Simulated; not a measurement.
# As_Si (−1) in a 126-atom cell of Si3N4 (P6_3/m)

Aim: the structure, spin and electronic states of As_Si in Si3N4 (P6_3/m) with charge −1. The model is a cell of 126 host atoms with 1 Si taken out and 1 As put in.

Program: an electronic-structure code. Level of theory: plane-wave PAW DFT, PBEsol; relaxation and single points of a defect supercell at fixed charge in a uniform background. Results are calculated unless marked as measured.

### 1. The starting structure

The cell holds 126 atoms: 53 Si, 72 N and 1 As. Cell: a = 13.206 Å, b = 13.206 Å, c = 8.731 Å, α = 90.0°, β = 90.0°, γ = 120.0°. It derives from Si3N4 (space group P6_3/m). Nearest the centre at fractional (0.353, 0.473, 0.583): As44 at 0.00 Å, N62 at 1.73 Å, N113 at 1.74 Å, N71 at 1.74 Å, N67 at 1.74 Å, Si86 at 2.91 Å, Si2 at 2.91 Å, Si56 at 3.00 Å. The cell carries charge −1.

Screening for the image-charge correction: ε∞ = (4.29, 4.29, 4.37), ε0 = (8.29, 8.29, 8.25), from a response run on this crystal (DFPT, PBEsol) at that run's own cell.

The cell's shortest repeat is 8.7 Å.

### 2. Relaxing the atoms, PBEsol

Random displacements of about 0.05 Å break the site symmetry at the start, so that the relaxation can reach a distorted minimum if there is one. Forces are taken at one point at (¼, ¼, ¼). The cell holds 1 electron more than the neutral one, with a uniform background that keeps it neutral on the whole.

qm1.relax/input.yaml

```yaml
crystal:
  lattice:
    - [11.43668588, 6.60297367, 0.0]
    - [-11.43668588, 6.60297367, 0.0]
    - [0.0, 0.0, 8.73076733]
  atoms:
    - { symbol: Si, position: [0.01950046, 0.80655545, 0.25] }
    - { symbol: Si, position: [0.3528338, 0.47322211, 0.25] }
    - { symbol: Si, position: [0.68616713, 0.13988878, 0.25] }
    - { symbol: Si, position: [0.21294502, 0.01950046, 0.08333333] }
    - { symbol: Si, position: [0.54627835, 0.68616713, 0.08333333] }
    - { symbol: Si, position: [0.87961168, 0.3528338, 0.08333333] }
    - { symbol: Si, position: [0.13988878, 0.45372165, 0.08333333] }
    - { symbol: Si, position: [0.47322211, 0.12038832, 0.08333333] }
    - { symbol: Si, position: [0.80655545, 0.78705498, 0.08333333] }
    - { symbol: Si, position: [0.19344455, 0.21294502, 0.25] }
    - { symbol: Si, position: [0.52677789, 0.87961168, 0.25] }
    - { symbol: Si, position: [0.86011122, 0.54627835, 0.25] }
    - { symbol: Si, position: [0.12038832, 0.6471662, 0.25] }
    - { symbol: Si, position: [0.45372165, 0.31383287, 0.25] }
    - { symbol: Si, position: [0.78705498, 0.98049954, 0.25] }
    - { symbol: Si, position: [0.31383287, 0.86011122, 0.08333333] }
    - { symbol: Si, position: [0.6471662, 0.52677789, 0.08333333] }
    - { symbol: Si, position: [0.98049954, 0.19344455, 0.08333333] }
    - { symbol: "N", position: [0.0, 0.66666667, 0.25] }
    - { symbol: "N", position: [0.33333333, 0.33333333, 0.25] }
    - { symbol: "N", position: [0.66666667, 0.0, 0.25] }
    - { symbol: "N", position: [0.0, 0.33333333, 0.08333333] }
    - { symbol: "N", position: [0.33333333, 0.0, 0.08333333] }
    - { symbol: "N", position: [0.66666667, 0.66666667, 0.08333333] }
    - { symbol: "N", position: [0.21345843, 0.45653274, 0.25] }
    - { symbol: "N", position: [0.54679176, 0.12319941, 0.25] }
    - { symbol: "N", position: [0.8801251, 0.78986608, 0.25] }
    - { symbol: "N", position: [0.09025902, 0.8801251, 0.08333333] }
    - { symbol: "N", position: [0.42359235, 0.54679176, 0.08333333] }
    - { symbol: "N", position: [0.75692569, 0.21345843, 0.08333333] }
    - { symbol: "N", position: [0.12319941, 0.57640765, 0.08333333] }
    - { symbol: "N", position: [0.45653274, 0.24307431, 0.08333333] }
    - { symbol: "N", position: [0.78986608, 0.90974098, 0.08333333] }
    - { symbol: "N", position: [0.21013392, 0.09025902, 0.25] }
    - { symbol: "N", position: [0.54346726, 0.75692569, 0.25] }
    - { symbol: "N", position: [0.87680059, 0.42359235, 0.25] }
    - { symbol: "N", position: [0.1198749, 0.21013392, 0.08333333] }
    - { symbol: "N", position: [0.45320824, 0.87680059, 0.08333333] }
    - { symbol: "N", position: [0.78654157, 0.54346726, 0.08333333] }
    - { symbol: "N", position: [0.24307431, 0.78654157, 0.25] }
    - { symbol: "N", position: [0.57640765, 0.45320824, 0.25] }
    - { symbol: "N", position: [0.90974098, 0.1198749, 0.25] }
    - { symbol: Si, position: [0.01950046, 0.80655545, 0.58333333] }
    - { symbol: As, position: [0.3528338, 0.47322211, 0.58333333] }
    - { symbol: Si, position: [0.68616713, 0.13988878, 0.58333333] }
    - { symbol: Si, position: [0.21294502, 0.01950046, 0.41666667] }
    - { symbol: Si, position: [0.54627835, 0.68616713, 0.41666667] }
    - { symbol: Si, position: [0.87961168, 0.3528338, 0.41666667] }
    - { symbol: Si, position: [0.13988878, 0.45372165, 0.41666667] }
    - { symbol: Si, position: [0.47322211, 0.12038832, 0.41666667] }
    - { symbol: Si, position: [0.80655545, 0.78705498, 0.41666667] }
    - { symbol: Si, position: [0.19344455, 0.21294502, 0.58333333] }
    - { symbol: Si, position: [0.52677789, 0.87961168, 0.58333333] }
    - { symbol: Si, position: [0.86011122, 0.54627835, 0.58333333] }
    - { symbol: Si, position: [0.12038832, 0.6471662, 0.58333333] }
    - { symbol: Si, position: [0.45372165, 0.31383287, 0.58333333] }
    - { symbol: Si, position: [0.78705498, 0.98049954, 0.58333333] }
    - { symbol: Si, position: [0.31383287, 0.86011122, 0.41666667] }
    - { symbol: Si, position: [0.6471662, 0.52677789, 0.41666667] }
    - { symbol: Si, position: [0.98049954, 0.19344455, 0.41666667] }
    - { symbol: "N", position: [0.0, 0.66666667, 0.58333333] }
    - { symbol: "N", position: [0.33333333, 0.33333333, 0.58333333] }
    - { symbol: "N", position: [0.66666667, 0.0, 0.58333333] }
    - { symbol: "N", position: [0.0, 0.33333333, 0.41666667] }
    - { symbol: "N", position: [0.33333333, 0.0, 0.41666667] }
    - { symbol: "N", position: [0.66666667, 0.66666667, 0.41666667] }
    - { symbol: "N", position: [0.21345843, 0.45653274, 0.58333333] }
    - { symbol: "N", position: [0.54679176, 0.12319941, 0.58333333] }
    - { symbol: "N", position: [0.8801251, 0.78986608, 0.58333333] }
    - { symbol: "N", position: [0.09025902, 0.8801251, 0.41666667] }
    - { symbol: "N", position: [0.42359235, 0.54679176, 0.41666667] }
    - { symbol: "N", position: [0.75692569, 0.21345843, 0.41666667] }
    - { symbol: "N", position: [0.12319941, 0.57640765, 0.41666667] }
    - { symbol: "N", position: [0.45653274, 0.24307431, 0.41666667] }
    - { symbol: "N", position: [0.78986608, 0.90974098, 0.41666667] }
    - { symbol: "N", position: [0.21013392, 0.09025902, 0.58333333] }
    - { symbol: "N", position: [0.54346726, 0.75692569, 0.58333333] }
    - { symbol: "N", position: [0.87680059, 0.42359235, 0.58333333] }
    - { symbol: "N", position: [0.1198749, 0.21013392, 0.41666667] }
    - { symbol: "N", position: [0.45320824, 0.87680059, 0.41666667] }
    - { symbol: "N", position: [0.78654157, 0.54346726, 0.41666667] }
    - { symbol: "N", position: [0.24307431, 0.78654157, 0.58333333] }
    - { symbol: "N", position: [0.57640765, 0.45320824, 0.58333333] }
    - { symbol: "N", position: [0.90974098, 0.1198749, 0.58333333] }
    - { symbol: Si, position: [0.01950046, 0.80655545, 0.91666667] }
    - { symbol: Si, position: [0.3528338, 0.47322211, 0.91666667] }
    - { symbol: Si, position: [0.68616713, 0.13988878, 0.91666667] }
    - { symbol: Si, position: [0.21294502, 0.01950046, 0.75] }
    - { symbol: Si, position: [0.54627835, 0.68616713, 0.75] }
    - { symbol: Si, position: [0.87961168, 0.3528338, 0.75] }
    - { symbol: Si, position: [0.13988878, 0.45372165, 0.75] }
    - { symbol: Si, position: [0.47322211, 0.12038832, 0.75] }
    - { symbol: Si, position: [0.80655545, 0.78705498, 0.75] }
    - { symbol: Si, position: [0.19344455, 0.21294502, 0.91666667] }
    - { symbol: Si, position: [0.52677789, 0.87961168, 0.91666667] }
    - { symbol: Si, position: [0.86011122, 0.54627835, 0.91666667] }
    - { symbol: Si, position: [0.12038832, 0.6471662, 0.91666667] }
    - { symbol: Si, position: [0.45372165, 0.31383287, 0.91666667] }
    - { symbol: Si, position: [0.78705498, 0.98049954, 0.91666667] }
    - { symbol: Si, position: [0.31383287, 0.86011122, 0.75] }
    - { symbol: Si, position: [0.6471662, 0.52677789, 0.75] }
    - { symbol: Si, position: [0.98049954, 0.19344455, 0.75] }
    - { symbol: "N", position: [0.0, 0.66666667, 0.91666667] }
    - { symbol: "N", position: [0.33333333, 0.33333333, 0.91666667] }
    - { symbol: "N", position: [0.66666667, 0.0, 0.91666667] }
    - { symbol: "N", position: [0.0, 0.33333333, 0.75] }
    - { symbol: "N", position: [0.33333333, 0.0, 0.75] }
    - { symbol: "N", position: [0.66666667, 0.66666667, 0.75] }
    - { symbol: "N", position: [0.21345843, 0.45653274, 0.91666667] }
    - { symbol: "N", position: [0.54679176, 0.12319941, 0.91666667] }
    - { symbol: "N", position: [0.8801251, 0.78986608, 0.91666667] }
    - { symbol: "N", position: [0.09025902, 0.8801251, 0.75] }
    - { symbol: "N", position: [0.42359235, 0.54679176, 0.75] }
    - { symbol: "N", position: [0.75692569, 0.21345843, 0.75] }
    - { symbol: "N", position: [0.12319941, 0.57640765, 0.75] }
    - { symbol: "N", position: [0.45653274, 0.24307431, 0.75] }
    - { symbol: "N", position: [0.78986608, 0.90974098, 0.75] }
    - { symbol: "N", position: [0.21013392, 0.09025902, 0.91666667] }
    - { symbol: "N", position: [0.54346726, 0.75692569, 0.91666667] }
    - { symbol: "N", position: [0.87680059, 0.42359235, 0.91666667] }
    - { symbol: "N", position: [0.1198749, 0.21013392, 0.75] }
    - { symbol: "N", position: [0.45320824, 0.87680059, 0.75] }
    - { symbol: "N", position: [0.78654157, 0.54346726, 0.75] }
    - { symbol: "N", position: [0.24307431, 0.78654157, 0.91666667] }
    - { symbol: "N", position: [0.57640765, 0.45320824, 0.91666667] }
    - { symbol: "N", position: [0.90974098, 0.1198749, 0.91666667] }
  host:
    repeats: [1, 1, 3]
    atoms:
      - { symbol: Si, position: [0.01950046, 0.80655545, 0.75] }
      - { symbol: Si, position: [0.3528338, 0.47322211, 0.75] }
      # ... 40 more atoms of the perfect host
total_charge: -1
basis:
  ecutwfc: 420
  xc_grid: 2
hamiltonian:
  xc: pbesol
  pseudopotentials: { kind: paw, paw: { folder: soft_1 }, xc_functional: pbe }
kpoints:
  mp_grid: { grid: [1, 1, 1], shift: [0.25, 0.25, 0.25] }
scf:
  occupations: { method: fixed }
  max_iter: 80
output:
  forces: true
  charged_corrections:
    epsilon: [4.29, 4.29, 4.37]
    static_epsilon: [8.29, 8.29, 8.25]
    defect_position: [0.352834, 0.473222, 0.583333]
relax:
  f_tol: 0.02
  max_steps: 80
  random_displacement: { amplitude: 0.05, seed: 1197 }
checkpoint:
  write: "../qm1.relax.run"
  compress: false
  write_wavefunctions: true
  write_every: 100000
```

On the command line:

```bash
$ dft run input.yaml --threads 4 --pin off --max-ram 15073MiB --backend cpu --events-out ev --progress --plain --runs-dir out
```

Numbers of over 12 decimals in the logs are rounded to 6 here.

Output:

```text
[... repeated set-up lines and file paths are left out, and long positions are rounded to six places ...]
Engine: dft, aarch64-unknown-linux-gnu
Pseudopotentials: kind: paw
Pseudopotential: Si, paw, valence charge 4, recommended cutoff 420 eV (normal), soft_1/Si.paw
Pseudopotential: N, paw, valence charge 5, recommended cutoff 420 eV (normal), soft_1/N.paw
Pseudopotential: As, paw, valence charge 15, recommended cutoff 420 eV (normal), soft_1/As.paw
Functional definition: PBEsol
  exchange = pbesol_x
  correlation = pbesol_c
Crystal: 126 atoms, lattice volume = 1318.628 Å³
Basis set: ecut = 420 eV, 25805 PW (Γ), exchange–correlation on 180×180×120 points (8 copies of the dense FFT grid, shifted against one another)
Bands: 420, of which v1, the nominal top of the filled ones, is band 294 counted from 1 (293 counted from 0)
Symmetry: 1 space group operations
k-points: 1
Non-local potential: Si, projectors of the file, l = 0: 2, l = 1: 2, l = 2: 1
Non-local potential: N, projectors of the file, l = 0: 2, l = 1: 2, l = 2: 1
Non-local potential: As, projectors of the file, l = 0: 2, l = 1: 2, l = 2: 3, l = 3: 1
PAW form: soft (Blöchl's): semilocal exchange-correlation on the pseudo side does not see the compensation charge
PAW frozen core: Si, regenerated for the run's functional, and the local potential with it (the file was generated under x = pbe(κ = 0.804, μ = 0.219515), c = pbe(β = 0.066725))
PAW frozen core: N, regenerated for the run's functional, and the local potential with it (the file was generated under x = pbe(κ = 0.804, μ = 0.219515), c = pbe(β = 0.066725))
PAW frozen core: As, regenerated for the run's functional, and the local potential with it (the file was generated under x = pbe(κ = 0.804, μ = 0.219515), c = pbe(β = 0.066725))
PAW one-centre angular grid: Si, 110 points (default); XC on 64 Gauss nodes
PAW one-centre angular grid: N, 110 points (default); XC on 64 Gauss nodes
PAW one-centre angular grid: As, 590 points (default); XC on 64 Gauss nodes
Initial density: superposition of atomic densities (chi_scale 0.1, normalization cell, long waves kept (reshape's long-wave potential 0.09 eV rms))
Initial wavefunctions: pseudopotential atomic-orbital guess
Functional: x = pbesol(κ = 0.804, μ = 0.123457), c = pbesol(β = 0.046)
SCF iter   1: F=—  HF=-65224.919230 eV  |F-HF|=—  |Δ(HF+E_count)|=         —  Δρ=1.46e-1  dr2=2.96e2  ethr=3.10e-3  ⟨swp⟩=7.0  Hψ=1668  notcnv=0  defer=122
preconditioner: auto → Resta (q_TF=auto, 2.385 Å⁻¹)  ε∞=3.6  [insulator: Δε(μ)=1.034 eV  Ē_g=15.348 eV  n_scr=282 (ndim 8)  ℏωp=24.6 eV  f_vac=0.011  ε∞_Penn≈3.6]
SCF iter   2: F=—  HF=-65135.631682 eV  |F-HF|=—  |Δ(HF+E_count)|=    8.93e1  Δρ=4.84e-2  dr2=1.83e1  ethr=3.10e-3  ⟨swp⟩=4.0  Hψ=947  notcnv=0  defer=123
SCF iter   3: F=—  HF=-65132.388653 eV  |F-HF|=—  |Δ(HF+E_count)|=    3.24e0  Δρ=2.41e-2  dr2=4.92e0  ethr=3.10e-3  ⟨swp⟩=2.0  Hψ=433  notcnv=0  defer=123
SCF iter   4: F=—  HF=-65132.391178 eV  |F-HF|=—  |Δ(HF+E_count)|=   2.53e-3  Δρ=1.24e-2  dr2=7.03e0  ethr=8.36e-4  ⟨swp⟩=4.0  Hψ=1037  notcnv=0  defer=124
SCF iter   5: F=—  HF=-65131.660243 eV  |F-HF|=—  |Δ(HF+E_count)|=   7.31e-1  Δρ=2.47e-3  dr2=2.20e-1  ethr=8.36e-4  ⟨swp⟩=4.0  Hψ=1033  notcnv=0  defer=124
SCF iter   6: F=—  HF=-65131.655392 eV  |F-HF|=—  |Δ(HF+E_count)|=   4.85e-3  Δρ=1.47e-3  dr2=6.66e-2  ethr=3.75e-5  ⟨swp⟩=4.0  Hψ=521  notcnv=0  defer=124
SCF iter   7: F=—  HF=-65131.668128 eV  |F-HF|=—  |Δ(HF+E_count)|=   1.27e-2  Δρ=5.86e-4  dr2=8.95e-3  ethr=1.13e-5  ⟨swp⟩=4.0  Hψ=523  notcnv=0  defer=124
SCF iter   8: F=—  HF=-65131.669021 eV  |F-HF|=—  |Δ(HF+E_count)|=   8.94e-4  Δρ=2.34e-4  dr2=2.56e-3  ethr=1.52e-6  ⟨swp⟩=2.0  Hψ=716  notcnv=0  defer=124
SCF iter   9: F=—  HF=-65131.669288 eV  |F-HF|=—  |Δ(HF+E_count)|=   2.66e-4  Δρ=9.51e-5  dr2=3.02e-4  ethr=4.36e-7  ⟨swp⟩=3.0  Hψ=594  notcnv=0  defer=124
[...]
relax step  20: F+E_penalty+E_count = -65139.44112238 eV  Δ(F+E_penalty+E_count) = -1.523e-3 eV  max|allowed force component| = 4.573e-2 eV/Å  Δτ_max = 0.0528 Å  (7 SCF iters, dr2 threshold 8.78e-7 eV, accepted)
relax step  22: F+E_penalty+E_count = -65139.44208294 eV  Δ(F+E_penalty+E_count) = -2.357e-4 eV  max|allowed force component| = 1.723e-2 eV/Å  Δτ_max = 0.0049 Å  (5 SCF iters, dr2 threshold 5.85e-7 eV, accepted)
relax step  23: F+E_penalty+E_count = -65139.44208305 eV  Δ(F+E_penalty+E_count) = -1.095e-7 eV  max|allowed force component| = 1.717e-2 eV/Å  Δτ_max = 0.0000 Å  (3 SCF iters, accepted)
NSCF: frozen V_eff on 1 k-points
[...]
SCF converged after 3 iterations
Free energy (F): -65139.442083 eV
Harris-Foulkes:  -65139.442083 eV  (|F-HF|=6.70e-9)
Internal energy: -65139.442083 eV  (E = F + TS)
E sigma→0 (E₀):  -65139.442083 eV
Fermi energy:    9.545623 eV
--- Per-component energies (eV) ---
  E_band       = 270.577466
  E_kinetic    = 12028.563755
  E_local      = -20901.710263  (includes V_loc(G=0)·N_el)
  E_nonlocal   = 3266.322734
  E_hartree    = 7881.663778
  E_xc         = -7400.518914
  E_vxc        = -8173.625892  (∫ρ·V_xc dr)
  E_paw        = -37270.468525  (= ΣΔE_a)
  E_vpaw       = -1712.365661  (= ΣTr[D̂ρ^β])
  E_aug_tail   = 0.064684  (compensation charges beyond the density's cutoff)
  E_ewald      = -22748.021594
  E_core_change = 4.662262  (= ΣΔE_core)
  E_smearing   = -0.000000  (= −TS)
  E_closure    = -0.000000  (closes the sum)
  E_deformation_potential = -16.334744  (in the stress; not in F)
  Σ components = -65139.442083   (vs F -65139.442083, Δ=0.00e0)
--- Forces (eV/Å), atoms counted from 1 ---
  atom   1  Si     0.00598734     0.00458581     0.00176496
  atom   2  Si    -0.00779143     0.01012472    -0.00156640
  [... 41 atoms left out ...]
  atom  44  As    -0.00737705    -0.00061600    -0.00693997
  [... 2 atoms left out ...]
  atom  47  Si    -0.00401695    -0.00404985    -0.00357179
  [... 4 atoms left out ...]
  atom  52  Si    -0.00310147    -0.00451072    -0.00081490
  [... 3 atoms left out ...]
  atom  56  Si    -0.00197557     0.00660187    -0.00182959
  [... 5 atoms left out ...]
  atom  62  N     -0.00131781     0.00986833     0.00614888
  [... 4 atoms left out ...]
  atom  67  N      0.00243631    -0.00702481    -0.01185032
  [... 3 atoms left out ...]
  atom  71  N     -0.00269227    -0.00419542     0.00187624
  [... 14 atoms left out ...]
  atom  86  Si    -0.01339764     0.01346515     0.00153681
  [... 26 atoms left out ...]
  atom 113  N      0.01169416    -0.00139551    -0.00568626
  [... 13 atoms left out ...]
  max |Σ_I F_I| component: 2.63e-5 eV/Å
--- Charged-cell corrections in eV (Makov–Payne, q = -1.000 e, ε = [8.290, 8.290, 8.250]) ---
  F (periodic)     = -65139.442083  (uncorrected; the corrections below are reported, never added to it)
  E_corr1          = +0.218289  (monopole, q²α_M/2ε̄L, of the cell on which ε is isotropic)
  F Makov-Payne    = -65139.223794  (F + E_corr1; no measured alignment; for a localised charge, not one spread in a band: unchecked)
  no potential alignment in this run, which stands beside a crystal: run the host's input off dft write-host-input, and read the two finished runs by dft place-levels (neither reads a slab, a wire or a sheet, whose cell leaves a vacuum)
--- Band table (eV) ---
  k-point 0: bands = ["-27.0124", "-26.9890", "-26.9243", "-26.9190", [... 412 left out ...] "17.2038", "17.2245", "17.2419", "17.2686"]
--- Relaxed structure (23 steps of the walk, 22 accepted, 0 SCFs on fresh bases) ---
  F+E_penalty+E_count = -65139.44208305 eV   max|allowed force component| = 1.717e-2 eV/Å
  atoms:
    - { symbol: Si, position: [0.020344, 0.806463, 0.248330] }
    - { symbol: Si, position: [0.348460, 0.470988, 0.252555] }
    [... 41 atoms left out ...]
    - { symbol: As, position: [0.348808, 0.479984, 0.596957] }
    [... 2 atoms left out ...]
    - { symbol: Si, position: [0.546083, 0.684946, 0.419922] }
    [... 4 atoms left out ...]
    - { symbol: Si, position: [0.190836, 0.210724, 0.580472] }
    [... 3 atoms left out ...]
    - { symbol: Si, position: [0.452995, 0.314142, 0.584074] }
    [... 5 atoms left out ...]
    - { symbol: N, position: [0.330156, 0.328401, 0.576593] }
    [... 4 atoms left out ...]
    - { symbol: N, position: [0.191838, 0.439881, 0.571509] }
    [... 3 atoms left out ...]
    - { symbol: N, position: [0.422579, 0.547313, 0.411047] }
    [... 14 atoms left out ...]
    - { symbol: Si, position: [0.364172, 0.476021, 0.920673] }
    [... 26 atoms left out ...]
    - { symbol: N, position: [0.483456, 0.551588, 0.808614] }
    [... 13 atoms left out ...]
```

The job ended after 9.9 min (4 threads of Arm Neoverse V1, shared host; peak memory 3.2 GiB).

Relaxation path (22 of 23):

| step | energy less that of the first step (eV) | largest force component (eV/Å) |
| --- | --- | --- |
| 1 | 0.0000 | 4.3167 |
| 2 | -4.0376 | 3.6583 |
| 3 | -7.2124 | 1.3887 |
| 4 | -7.4138 | 0.5281 |
| 5 | -7.5589 | 0.7094 |
| 6 | -7.6003 | 0.5371 |
| 7 | -7.6303 | 0.1899 |
| 8 | -7.6403 | 0.4980 |
| 9 | -7.6506 | 0.3121 |
| 10 | -7.6595 | 0.1715 |
| 11 | -7.6677 | 0.7083 |
| 13 | -7.7090 | 0.6397 |
| 14 | -7.7297 | 0.1953 |
| 15 | -7.7529 | 0.3716 |
| 16 | -7.7583 | 0.2640 |
| 17 | -7.7654 | 0.1250 |
| 18 | -7.7615 | 0.2243 |
| 19 | -7.7702 | 0.0626 |
| 20 | -7.7717 | 0.0457 |
| 21 | -7.7724 | 0.0333 |
| 22 | -7.7727 | 0.0172 |
| 23 | -7.7727 | 0.0172 |

Relaxation step 18 was tried and not accepted.

The atoms that moved most (Å, from the sites as typed, ahead of the random displacement, the mean shift of all atoms taken out):

| atom | dx | dy | dz | length |
| --- | --- | --- | --- | --- |
| N113 | 0.623 | 0.428 | 0.511 | 0.912 |
| N67 | -0.064 | -0.252 | -0.104 | 0.280 |
| Si101 | -0.199 | -0.055 | 0.067 | 0.217 |
| Si89 | 0.090 | 0.150 | 0.117 | 0.211 |
| N108 | 0.043 | 0.198 | -0.052 | 0.209 |
| N125 | 0.196 | -0.005 | 0.069 | 0.207 |
| As44 | -0.130 | 0.019 | 0.118 | 0.177 |
| Si49 | -0.063 | -0.104 | -0.088 | 0.150 |

The largest force component ends at 0.0172 eV/Å, within the tolerance of 0.02 eV/Å. The energy fell by 7.77 eV, counted from the randomly displaced start.

Neighbours of As44 at the end:

| atom | distance (Å) |
| --- | --- |
| N71 | 1.873 |
| N67 | 1.879 |
| N62 | 1.899 |
| N113 | 2.406 |
| Si86 | 2.836 |
| Si91 | 2.931 |
| Si2 | 3.009 |
| Si47 | 3.074 |
| Si52 | 3.098 |
| Si56 | 3.117 |

Among the bonds that opened: N113–As44 1.74 to 2.41 Å.

(Part 1 of 2 ends here.)

[Logs are printed without paths, hosts, clocks, repeated set-up lines and the standing remarks that a program may print on its own settings, such as how far it seeks lower states.]

[Hosts, paths, dates, database ids (printed as entryN), source tags and the programs' standing remarks are cut or masked in the printed files.]

[A defect's name tells the site on which it was built; relaxed atoms can leave that site.]

[For some hosts the program warned that the k-mesh of the response run may be too coarse for force constants and the static dielectric constant; such warnings are not shown here.]
